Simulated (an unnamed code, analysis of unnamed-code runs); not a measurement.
# The antisite Zn_S in Al2ZnS4 (Fd-3m) at charge −2

Wanted: the geometry of Zn_S at charge −2 in Al2ZnS4 (Fd-3m), and the states that it brings. We take a cell of 56 host atoms with 1 S taken out and 1 Zn put in.

Main program and level: unnamed code; plane-wave PAW DFT, PBEsol; relaxation and single points of a defect supercell at fixed charge in a uniform background.

## Step 1: The starting structure

The cell holds 56 atoms: 16 Al, 9 Zn and 31 S. Its edges and angles: a = 9.974 Å, b = 9.974 Å, c = 9.974 Å, α = 90.0°, β = 90.0°, γ = 90.0°. It derives from Al2ZnS4 (space group Fd-3m). Nearest the centre at fractional (0.384, 0.616, 0.616): Zn26 at 0.00 Å, Zn18 at 2.32 Å, Al12 at 2.41 Å, Al1 at 2.41 Å, Al6 at 2.41 Å, S56 at 3.27 Å, S51 at 3.27 Å, S33 at 3.27 Å. The cell carries charge −2.

Screening for the image-charge correction: ε∞ = 6.54, ε0 = 11.03, from a response run on this crystal (DFPT, PBEsol) at that run's own cell.

The cell's shortest repeat is 10.0 Å.

Spin is on, and the cell's moment is fixed at 2 μB.

## Step 2: Relaxing the atoms, PBEsol

Each atom starts 0.05 Å or so off its site in a random direction: a symmetric start keeps its symmetry, and would miss off-centre moves and Jahn–Teller distortions. Forces are taken at the zone centre alone. The cell holds 2 electrons more than the neutral one, with a uniform background that keeps it neutral on the whole. The moment is locked at 2 μB to get this spin state; other moments, where tried, are runs of their own.

Contents of qm2_M2.relax_smeared/input.yaml:

```yaml
crystal:
  lattice:
    - [9.97351626, 0.0, 0.0]
    - [0.0, 9.97351626, 0.0]
    - [0.0, 0.0, 9.97351626]
  atoms:
    - { symbol: Al, position: [0.375, 0.375, 0.625] }
    - { symbol: Al, position: [0.375, 0.875, 0.125] }
    - { symbol: Al, position: [0.875, 0.375, 0.125] }
    - { symbol: Al, position: [0.875, 0.875, 0.625] }
    - { symbol: Al, position: [0.375, 0.125, 0.875] }
    - { symbol: Al, position: [0.375, 0.625, 0.375] }
    - { symbol: Al, position: [0.875, 0.125, 0.375] }
    - { symbol: Al, position: [0.875, 0.625, 0.875] }
    - { symbol: Al, position: [0.125, 0.125, 0.625] }
    - { symbol: Al, position: [0.125, 0.625, 0.125] }
    - { symbol: Al, position: [0.625, 0.125, 0.125] }
    - { symbol: Al, position: [0.625, 0.625, 0.625] }
    - { symbol: Al, position: [0.125, 0.375, 0.875] }
    - { symbol: Al, position: [0.125, 0.875, 0.375] }
    - { symbol: Al, position: [0.625, 0.375, 0.375] }
    - { symbol: Al, position: [0.625, 0.875, 0.875] }
    - { symbol: Zn, position: [0.25, 0.25, 0.25] }
    - { symbol: Zn, position: [0.25, 0.75, 0.75] }
    - { symbol: Zn, position: [0.75, 0.25, 0.75] }
    - { symbol: Zn, position: [0.75, 0.75, 0.25] }
    - { symbol: Zn, position: [0.0, 0.0, 0.0] }
    - { symbol: Zn, position: [0.0, 0.5, 0.5] }
    - { symbol: Zn, position: [0.5, 0.0, 0.5] }
    - { symbol: Zn, position: [0.5, 0.5, 0.0] }
    - { symbol: S, position: [0.38407402, 0.11592598, 0.11592598] }
    - { symbol: S, position: [0.38407402, 0.61592598, 0.61592598] }
    - { symbol: S, position: [0.88407402, 0.11592598, 0.61592598] }
    - { symbol: S, position: [0.88407402, 0.61592598, 0.11592598] }
    - { symbol: S, position: [0.36592598, 0.36592598, 0.86592598] }
    - { symbol: S, position: [0.36592598, 0.86592598, 0.36592598] }
    - { symbol: S, position: [0.86592598, 0.36592598, 0.36592598] }
    - { symbol: S, position: [0.86592598, 0.86592598, 0.86592598] }
    - { symbol: S, position: [0.38407402, 0.38407402, 0.38407402] }
    - { symbol: S, position: [0.38407402, 0.88407402, 0.88407402] }
    - { symbol: S, position: [0.88407402, 0.38407402, 0.88407402] }
    - { symbol: S, position: [0.88407402, 0.88407402, 0.38407402] }
    - { symbol: S, position: [0.36592598, 0.13407402, 0.63407402] }
    - { symbol: S, position: [0.36592598, 0.63407402, 0.13407402] }
    - { symbol: S, position: [0.86592598, 0.13407402, 0.13407402] }
    - { symbol: S, position: [0.86592598, 0.63407402, 0.63407402] }
    - { symbol: S, position: [0.13407402, 0.36592598, 0.63407402] }
    - { symbol: S, position: [0.13407402, 0.86592598, 0.13407402] }
    - { symbol: S, position: [0.63407402, 0.36592598, 0.13407402] }
    - { symbol: S, position: [0.63407402, 0.86592598, 0.63407402] }
    - { symbol: S, position: [0.13407402, 0.13407402, 0.86592598] }
    - { symbol: S, position: [0.13407402, 0.63407402, 0.36592598] }
    - { symbol: S, position: [0.63407402, 0.13407402, 0.36592598] }
    - { symbol: S, position: [0.63407402, 0.63407402, 0.86592598] }
    - { symbol: S, position: [0.11592598, 0.38407402, 0.11592598] }
    - { symbol: S, position: [0.11592598, 0.88407402, 0.61592598] }
    - { symbol: S, position: [0.61592598, 0.38407402, 0.61592598] }
    - { symbol: S, position: [0.61592598, 0.88407402, 0.11592598] }
    - { symbol: S, position: [0.11592598, 0.11592598, 0.38407402] }
    - { symbol: S, position: [0.11592598, 0.61592598, 0.88407402] }
    - { symbol: S, position: [0.61592598, 0.11592598, 0.88407402] }
    - { symbol: S, position: [0.61592598, 0.61592598, 0.38407402] }
  supercell: [1, 1, 1]
  defects: [{ substitution: { at: 25, symbol: Zn } }]
total_charge: -2
basis:
  ecutwfc: 420
  xc_grid: 2
hamiltonian:
  xc: pbesol
  pseudopotentials: { kind: paw, paw: { folder: soft_1 }, xc_functional: pbe }
kpoints:
  mp_grid: { grid: [1, 1, 1] }
magnetization:
  spin_polarized: true
  initial_magnetization: 2
  spin_locking: { lock_magnetization: hard }
scf:
  occupations: { method: fermi_dirac, width: 0.01 }
  max_iter: 100
output:
  forces: true
  charged_corrections: { epsilon: 6.54, static_epsilon: 11.03 }
relax:
  f_tol: 0.01
  max_steps: 80
  random_displacement: { amplitude: 0.05, seed: 7993 }
checkpoint:
  write: "../qm2_M2.relax_smeared.run"
  compress: false
  write_wavefunctions: true
  write_every: 100000
```

The run is started by

```bash
$ dft run input.yaml --threads 4 --pin off --max-ram 7536MiB --backend cpu --events-out ev --progress --plain --runs-dir out
```

Numbers of over 12 decimals in the logs are rounded to 6 here.

The log of the run:

```text
[... repeated set-up lines and file paths are left out, and long positions are rounded to six places ...]
Engine: dft, aarch64-unknown-linux-gnu
Pseudopotentials: kind: paw
Pseudopotential: Al, paw, valence charge 3, recommended cutoff 420 eV (normal), soft_1/Al.paw
Pseudopotential: Zn, paw, valence charge 12, recommended cutoff 420 eV (normal), soft_1/Zn.paw
Pseudopotential: S, paw, valence charge 6, recommended cutoff 420 eV (normal), soft_1/S.paw
Functional definition: PBEsol
  exchange = pbesol_x
  correlation = pbesol_c
Crystal: 56 atoms, lattice volume = 992.076 Å³
Basis set: ecut = 420 eV, 19381 PW (Γ), exchange–correlation on 144×144×144 points (8 copies of the dense FFT grid, shifted against one another)
Bands: 229, of which v1, the nominal top of the filled ones, is band 172 counted from 1 (171 counted from 0)
Symmetry: 1 space group operations
k-points: 1
Non-local potential: Al, projectors of the file, l = 0: 2, l = 1: 2, l = 2: 1
Non-local potential: Zn, projectors of the file, l = 0: 2, l = 1: 2, l = 2: 3, l = 3: 1
Non-local potential: S, projectors of the file, l = 0: 2, l = 1: 2, l = 2: 1
PAW form: soft (Blöchl's): semilocal exchange-correlation on the pseudo side does not see the compensation charge
PAW frozen core: Al, regenerated for the run's functional, and the local potential with it (the file was generated under x = pbe(κ = 0.804, μ = 0.219515), c = pbe(β = 0.066725))
PAW frozen core: Zn, regenerated for the run's functional, and the local potential with it (the file was generated under x = pbe(κ = 0.804, μ = 0.219515), c = pbe(β = 0.066725))
PAW frozen core: S, regenerated for the run's functional, and the local potential with it (the file was generated under x = pbe(κ = 0.804, μ = 0.219515), c = pbe(β = 0.066725))
PAW one-centre angular grid: Al, 110 points (default); XC on 64 Gauss nodes
PAW one-centre angular grid: Zn, 590 points (default); XC on 64 Gauss nodes
PAW one-centre angular grid: S, 110 points (default); XC on 64 Gauss nodes
Initial density: superposition of atomic densities (chi_scale 0.1, normalization cell, long waves kept (reshape's long-wave potential 0.37 eV rms))
Starting moments: Σ|m| = 2 μB on 56 of 56 sites
Initial wavefunctions: pseudopotential atomic-orbital guess
Functional: x = pbesol(κ = 0.804, μ = 0.123457), c = pbesol(β = 0.046)
SCF iter   1: F=—  HF=-65395.048956 eV  |F-HF|=—  |Δ(HF+E_count)|=         —  Δρ=2.11e-2 (↑2.11e-2 ↓2.03e-2)  dr2=3.26e1  dr2_m=1.31e-1  M=2.000 μB ∫|m|=2.020 μB  β_m=0.30  ethr=3.10e-3  ⟨swp⟩=10.0  Hψ=2653  notcnv=0  defer=75
preconditioner: auto → Resta (q_TF=auto, 2.287 Å⁻¹)  ε∞=5.1  [insulator: Δε(μ)=0.489 eV  Ē_g=10.827 eV  σ=0.010 eV  W_gap=1.00  n_scr=202 (ndim 8)  ℏωp=21.9 eV  f_vac=0.000  D(μ)=0.00/eV (n_scr^D=0)  ε∞_Penn≈5.1]
spin=Collinear: Resta preconditioning applied to the charge; magnetization (m = ρ↑ − ρ↓) channel mixes plain (no charge-response kernel on spin).
SCF iter   2: F=—  HF=-65390.696940 eV  |F-HF|=—  |Δ(HF+E_count)|=    4.35e0  Δρ=1.43e-2 (↑1.43e-2 ↓1.39e-2)  dr2=1.37e1  dr2_m=6.95e-2  M=2.000 μB ∫|m|=2.023 μB  β_m=0.57  ethr=3.10e-3  ⟨swp⟩=2.5  Hψ=718  notcnv=0  defer=102
SCF iter   3: F=—  HF=-65388.587814 eV  |F-HF|=—  |Δ(HF+E_count)|=    2.11e0  Δρ=7.79e-3 (↑7.79e-3 ↓5.63e-3)  dr2=7.83e0  dr2_m=6.27e-2  M=2.000 μB ∫|m|=2.086 μB  β_m=0.53  ethr=3.10e-3  ⟨swp⟩=3.0  Hψ=754  notcnv=0  defer=101
SCF iter   4: F=—  HF=-65387.903277 eV  |F-HF|=—  |Δ(HF+E_count)|=   6.85e-1  Δρ=2.70e-3 (↑2.70e-3 ↓2.68e-3)  dr2=2.40e-1  dr2_m=5.73e-3  M=2.000 μB ∫|m|=2.133 μB  β_m=0.63  ethr=2.27e-3  ⟨swp⟩=2.5  Hψ=538  notcnv=0  defer=100
SCF iter   5: F=—  HF=-65387.906857 eV  |F-HF|=—  |Δ(HF+E_count)|=   3.58e-3  Δρ=1.80e-3 (↑1.80e-3 ↓1.77e-3)  dr2=2.06e-1  dr2_m=2.07e-3  M=2.000 μB ∫|m|=2.270 μB  β_m=0.60  ethr=6.97e-5  ⟨swp⟩=3.0  Hψ=588  notcnv=0  defer=101
SCF iter   6: F=—  HF=-65387.894400 eV  |F-HF|=—  |Δ(HF+E_count)|=   1.25e-2  Δρ=9.45e-4 (↑9.45e-4 ↓6.85e-4)  dr2=6.08e-2  dr2_m=5.66e-4  M=2.000 μB ∫|m|=2.241 μB  β_m=0.54  ethr=5.98e-5  ⟨swp⟩=4.0  Hψ=831  notcnv=0  defer=95
SCF iter   7: F=—  HF=-65387.889942 eV  |F-HF|=—  |Δ(HF+E_count)|=   4.46e-3  Δρ=4.16e-4 (↑4.16e-4 ↓2.86e-4)  dr2=1.63e-2  dr2_m=1.41e-4  M=2.000 μB ∫|m|=2.256 μB  β_m=0.68  ethr=1.77e-5  ⟨swp⟩=2.0  Hψ=576  notcnv=0  defer=95
SCF iter   8: F=—  HF=-65387.889307 eV  |F-HF|=—  |Δ(HF+E_count)|=   6.35e-4  Δρ=1.15e-4 (↑1.15e-4 ↓1.05e-4)  dr2=3.46e-4  dr2_m=1.45e-5  M=2.000 μB ∫|m|=2.279 μB  β_m=0.70  ethr=4.73e-6  ⟨swp⟩=2.0  Hψ=397  notcnv=0  defer=95
SCF iter   9: F=—  HF=-65387.890055 eV  |F-HF|=—  |Δ(HF+E_count)|=   7.47e-4  Δρ=5.46e-5 (↑5.46e-5 ↓5.14e-5)  dr2=1.05e-4  dr2_m=5.00e-6  M=2.000 μB ∫|m|=2.287 μB  β_m=0.70  ethr=1.01e-7  ⟨swp⟩=2.0  Hψ=689  notcnv=0  defer=95
SCF iter  10: F=—  HF=-65387.890084 eV  |F-HF|=—  |Δ(HF+E_count)|=   2.89e-5  Δρ=3.14e-5 (↑3.14e-5 ↓3.14e-5)  dr2=2.15e-5  dr2_m=2.05e-6  M=2.000 μB ∫|m|=2.293 μB  β_m=0.63  ethr=3.04e-8  ⟨swp⟩=2.0  Hψ=644  notcnv=0  defer=95
SCF iter  11: F=—  HF=-65387.890086 eV  |F-HF|=—  |Δ(HF+E_count)|=   2.29e-6  Δρ=1.68e-5 (↑1.62e-5 ↓1.68e-5)  dr2=4.78e-6  dr2_m=8.78e-7  M=2.000 μB ∫|m|=2.296 μB  β_m=0.63  ethr=6.24e-9  ⟨swp⟩=2.0  Hψ=646  notcnv=0  defer=95
SCF iter  12: F=—  HF=-65387.890088 eV  |F-HF|=—  |Δ(HF+E_count)|=   2.00e-6  Δρ=9.14e-6 (↑7.01e-6 ↓9.14e-6)  dr2=1.04e-6  dr2_m=4.70e-7  M=2.000 μB ∫|m|=2.297 μB  β_m=0.73  ethr=7.27e-10  ⟨swp⟩=4.0  Hψ=1434  notcnv=0
SCF iter  13: F=—  HF=-65387.890090 eV  |F-HF|=—  |Δ(HF+E_count)|=   1.92e-6  Δρ=4.50e-6 (↑4.41e-6 ↓4.50e-6)  dr2=2.97e-7  dr2_m=1.10e-7  M=2.000 μB ∫|m|=2.299 μB  β_m=0.75  ethr=3.02e-10  ⟨swp⟩=4.0  Hψ=1383  notcnv=0
SCF iter  14: F=—  HF=-65387.890090 eV  |F-HF|=—  |Δ(HF+E_count)|=   4.46e-7  Δρ=2.59e-6 (↑2.31e-6 ↓2.59e-6)  dr2=8.71e-8  dr2_m=2.03e-8  M=2.000 μB ∫|m|=2.300 μB  β_m=0.81  ethr=8.65e-11  ⟨swp⟩=4.0  Hψ=1194  notcnv=0
SCF iter  15: F=—  HF=-65387.890090 eV  |F-HF|=—  |Δ(HF+E_count)|=   7.77e-8  Δρ=1.72e-6 (↑1.37e-6 ↓1.72e-6)  dr2=4.92e-8  dr2_m=9.27e-9  M=2.000 μB ∫|m|=2.301 μB  β_m=0.82  ethr=2.53e-11  ⟨swp⟩=3.0  Hψ=1027  notcnv=0
SCF iter  16: F=-65387.890090 eV  HF=-65387.890090 eV  |F-HF|=2.65e-8  |Δ(HF+E_count)|=   4.12e-8  Δρ=8.81e-7 (↑8.81e-7 ↓6.93e-7)  dr2=2.89e-8  dr2_m=2.27e-9  M=2.000 μB ∫|m|=2.301 μB  ethr=1.43e-11  ⟨swp⟩=3.0  Hψ=951  notcnv=0
SCF 1 converged in 16 iterations: F = -65387.890090 eV  dr2 = 2.89e-8
  greatest PAW one-centre occupation: 0.985 electrons in one spin orbital (limit 2), on the Zn atom at site 22 (counted from 0), in its partial waves of l = 2
[...]
relax step  15: F+E_penalty+E_count = -65388.99009509 eV  Δ(F+E_penalty+E_count) = +9.615e-3 eV  max|allowed force component| = 1.880e-1 eV/Å  Δτ_max = 0.1395 Å  (7 SCF iters, dr2 threshold 8.31e-6 eV, rejected (line search))
relax step  16: F+E_penalty+E_count = -65389.00611969 eV  Δ(F+E_penalty+E_count) = -6.410e-3 eV  max|allowed force component| = 9.019e-2 eV/Å  Δτ_max = 0.0440 Å  (9 SCF iters, accepted)
relax step  17: F+E_penalty+E_count = -65389.01958542 eV  Δ(F+E_penalty+E_count) = -1.347e-2 eV  max|allowed force component| = 1.012e-1 eV/Å  Δτ_max = 0.0976 Å  (7 SCF iters, dr2 threshold 7.96e-6 eV, accepted)
relax step  18: F+E_penalty+E_count = -65389.02532106 eV  Δ(F+E_penalty+E_count) = -5.736e-3 eV  max|allowed force component| = 9.006e-2 eV/Å  Δτ_max = 0.1102 Å  (6 SCF iters, dr2 threshold 1.00e-5 eV, accepted)
relax step  19: F+E_penalty+E_count = -65389.02721385 eV  Δ(F+E_penalty+E_count) = -1.893e-3 eV  max|allowed force component| = 6.082e-2 eV/Å  Δτ_max = 0.0238 Å  (6 SCF iters, dr2 threshold 6.42e-6 eV, accepted)
relax step  20: F+E_penalty+E_count = -65389.02976188 eV  Δ(F+E_penalty+E_count) = -2.548e-3 eV  max|allowed force component| = 1.990e-2 eV/Å  Δτ_max = 0.0241 Å  (6 SCF iters, dr2 threshold 1.69e-6 eV, accepted)
relax step  21: F+E_penalty+E_count = -65389.03001755 eV  Δ(F+E_penalty+E_count) = -2.557e-4 eV  max|allowed force component| = 2.168e-2 eV/Å  Δτ_max = 0.0077 Å  (7 SCF iters, accepted)
SCF iter   1: F=—  HF=-65389.029707 eV  |F-HF|=—  |Δ(HF+E_count)|=         —  Δρ=6.95e-5 (↑6.71e-5 ↓6.95e-5)  dr2=1.87e-4  dr2_m=1.97e-6  M=2.000 μB ∫|m|=2.126 μB  β_m=0.30  ethr=3.66e-7  ⟨swp⟩=7.0  Hψ=1459  notcnv=0  defer=102
SCF iter   2: F=—  HF=-65389.029692 eV  |F-HF|=—  |Δ(HF+E_count)|=   1.51e-5  Δρ=4.68e-5 (↑4.51e-5 ↓4.68e-5)  dr2=6.63e-5  dr2_m=8.83e-7  M=2.000 μB ∫|m|=2.126 μB  β_m=0.52  ethr=5.43e-8  ⟨swp⟩=2.0  Hψ=603  notcnv=0  defer=102
SCF iter   3: F=—  HF=-65389.030280 eV  |F-HF|=—  |Δ(HF+E_count)|=   5.88e-4  Δρ=1.54e-5 (↑1.50e-5 ↓1.54e-5)  dr2=5.03e-6  dr2_m=5.63e-8  M=2.000 μB ∫|m|=2.126 μB  β_m=0.51  ethr=1.93e-8  ⟨swp⟩=2.5  Hψ=553  notcnv=0  defer=102
SCF iter   4: F=—  HF=-65389.030279 eV  |F-HF|=—  |Δ(HF+E_count)|=   6.58e-7  Δρ=6.11e-6 (↑6.08e-6 ↓6.11e-6)  dr2=1.08e-6  dr2_m=8.48e-9  M=2.000 μB ∫|m|=2.126 μB  β_m=0.54  ethr=1.46e-9  ⟨swp⟩=2.0  Hψ=638  notcnv=0  defer=102
SCF iter   5: F=—  HF=-65389.030279 eV  |F-HF|=—  |Δ(HF+E_count)|=   6.38e-8  Δρ=1.73e-6 (↑1.73e-6 ↓1.71e-6)  dr2=1.34e-7  dr2_m=1.32e-9  M=2.000 μB ∫|m|=2.126 μB  β_m=0.68  ethr=3.15e-10  ⟨swp⟩=2.0  Hψ=576  notcnv=0  defer=102
SCF iter   6: F=-65389.030279 eV  HF=-65389.030279 eV  |F-HF|=2.12e-9  |Δ(HF+E_count)|=   5.03e-9  Δρ=5.47e-7 (↑5.21e-7 ↓5.47e-7)  dr2=9.11e-9  dr2_m=1.08e-10  M=2.000 μB ∫|m|=2.126 μB  ethr=2.91e-11  ⟨swp⟩=4.0  Hψ=1433  notcnv=0
SCF 22 converged in 6 iterations: F = -65389.030279 eV  dr2 = 9.11e-9
relax step  22: F+E_penalty+E_count = -65389.03027880 eV  Δ(F+E_penalty+E_count) = -2.613e-4 eV  max|allowed force component| = 7.968e-3 eV/Å  Δτ_max = 0.0064 Å  (6 SCF iters, accepted)
NSCF: frozen V_eff on 1 k-points
the band table was solved once a step of the walk had ended and its energy, with any forces and stress, was formed, with the checks that follow a solve (2218 applications of the Hamiltonian). They found nothing against the state; [...]
SCF converged after 6 iterations
Stability checked in part: among states of this total moment the steps that led to this state did not find it unstable. No probe was made; neither looks for a lower state of another moment (fixed_total_moment; see scf.lower_state_search)
Magnetization: 2.0000 μB (173.0000 up, 171.0000 down)
Absolute magnetization: 2.1306 μB (∫|ρ↑−ρ↓|, with the PAW one-centre terms)
Spin contamination: 0.0020 ħ² per cell (⟨S²⟩ above its minimum at these occupations)
Per-site moments (μB) at R_I (Å): [(0.054814, 0.967275), (0.023375, 0.989907), (0.033299, 0.987313), [... 53 left out ...]
Free energy (F): -65389.030279 eV
Harris-Foulkes:  -65389.030279 eV  (|F-HF|=2.12e-9)
Internal energy: -65389.030274 eV  (E = F + TS)
E sigma→0 (E₀):  -65389.030276 eV
Entropy (-TS):   -0.000005 eV (-0.000 meV/atom)
Fermi energy:    8.514908 (↑ 8.570969, ↓ 8.346927) eV
--- Per-component energies (eV) ---
  E_band       = 338.030641
  E_kinetic    = 5074.380423
  E_local      = -24437.395527  (includes V_loc(G=0)·N_el)
  E_nonlocal   = 8610.254315
  E_hartree    = 9390.218963
  E_xc         = -4081.138613
  E_vxc        = -3563.973878  (∫ρ·V_xc dr)
  E_paw        = -42403.582143  (= ΣΔE_a)
  E_vpaw       = -4125.673143  (= ΣTr[D̂ρ^β])
  E_aug_tail   = -0.002248  (compensation charges beyond the density's cutoff)
  E_ewald      = -17551.168302
  E_core_change = 9.402858  (= ΣΔE_core)
  E_smearing   = -0.000005  (= −TS)
  E_closure    = -0.000000  (closes the sum)
  E_deformation_potential = -26.768232  (in the stress; not in F)
  Σ components = -65389.030279   (vs F -65389.030279, Δ=0.00e0)
--- Forces (eV/Å), atoms counted from 1 ---
  atom   1  Al    -0.00094203     0.00334764    -0.00088568
  atom   2  Al     0.00029067     0.00062739    -0.00218702
  [... 3 atoms left out ...]
  atom   6  Al    -0.00110815    -0.00028911     0.00415299
  [... 5 atoms left out ...]
  atom  12  Al     0.00796869    -0.00060636    -0.00052118
  [... 5 atoms left out ...]
  atom  18  Zn     0.00061063    -0.00269412    -0.00245448
  [... 7 atoms left out ...]
  atom  26  Zn     0.00114005     0.00055341     0.00073126
  [... 6 atoms left out ...]
  atom  33  S      0.00108510     0.00182885     0.00208501
  [... 10 atoms left out ...]
  atom  44  S     -0.00034511     0.00036123     0.00040142
  [... 3 atoms left out ...]
  atom  48  S     -0.00005368     0.00025347     0.00034036
  [... 2 atoms left out ...]
  atom  51  S      0.00032828    -0.00016702    -0.00009898
  [... 4 atoms left out ...]
  atom  56  S      0.00019645    -0.00026066    -0.00054545
  max |Σ_I F_I| component: 1.49e-5 eV/Å
--- Charged-cell corrections in eV (Makov–Payne, q = -2.000 e, ε = 11.030) ---
  F (periodic)     = -65389.030279  (uncorrected; the corrections below are reported, never added to it)
  E_corr1          = +0.742785  (monopole, q²α_M/2εL)
  F Makov-Payne    = -65388.287494  (F + E_corr1; no measured alignment; for a localised charge, not one spread in a band: unchecked)
  no potential alignment in this run, which stands beside a crystal: run the host's input off dft write-host-input, and read the two finished runs by dft place-levels (neither reads a slab, a wire or a sheet, whose cell leaves a vacuum)
--- Band table (eV) ---
  k-point 0 ↑: bands = ["-7.6976", "-6.9445", "-6.9401", "-6.9171", [... 221 left out ...] "13.4875", "13.4989", "13.6012", "13.6027"]
  k-point 0 ↓: bands = ["-7.6725", "-6.9247", "-6.9178", "-6.8973", [... 221 left out ...] "13.5611", "13.5759", "13.6548", "13.6551"]
--- Relaxed structure (22 steps of the walk, 20 accepted, 0 SCFs on fresh bases) ---
  F+E_penalty+E_count = -65389.03027880 eV   max|allowed force component| = 7.968e-3 eV/Å
  atoms:
    - { symbol: Al, position: [0.386493, 0.363971, 0.609027] }
    - { symbol: Al, position: [0.374831, 0.873602, 0.126241] }
    [... 3 atoms left out ...]
    - { symbol: Al, position: [0.386536, 0.609021, 0.363899] }
    [... 5 atoms left out ...]
    - { symbol: Al, position: [0.644498, 0.621451, 0.621411] }
    [... 5 atoms left out ...]
    - { symbol: Zn, position: [0.230561, 0.762505, 0.762459] }
    [... 7 atoms left out ...]
    - { symbol: Zn, position: [0.326504, 0.612360, 0.612202] }
    [... 6 atoms left out ...]
    - { symbol: S, position: [0.392494, 0.369665, 0.369660] }
    [... 10 atoms left out ...]
    - { symbol: S, position: [0.629620, 0.860434, 0.631749] }
    [... 3 atoms left out ...]
    - { symbol: S, position: [0.629631, 0.631779, 0.860399] }
    [... 2 atoms left out ...]
    - { symbol: S, position: [0.624206, 0.386773, 0.611377] }
    [... 4 atoms left out ...]
    - { symbol: S, position: [0.624245, 0.611400, 0.386731] }
```

The job ended after 4.4 min (4 threads of Arm Neoverse V1, shared host; peak memory 1.6 GiB; 17 min of CPU time).

[end of part 1 of 2]

[Logs are printed without paths, hosts, clocks, repeated set-up lines and the standing remarks that a program may print on its own settings, such as how far it seeks lower states.]

[Hosts, paths, dates, database ids (printed as entryN), source tags and the programs' standing remarks are cut or masked in the printed files.]

[A defect's name tells the site on which it was built; relaxed atoms can leave that site.]

[For some hosts the program warned that the k-mesh of the response run may be too coarse for force constants and the static dielectric constant; such warnings are not shown here.]
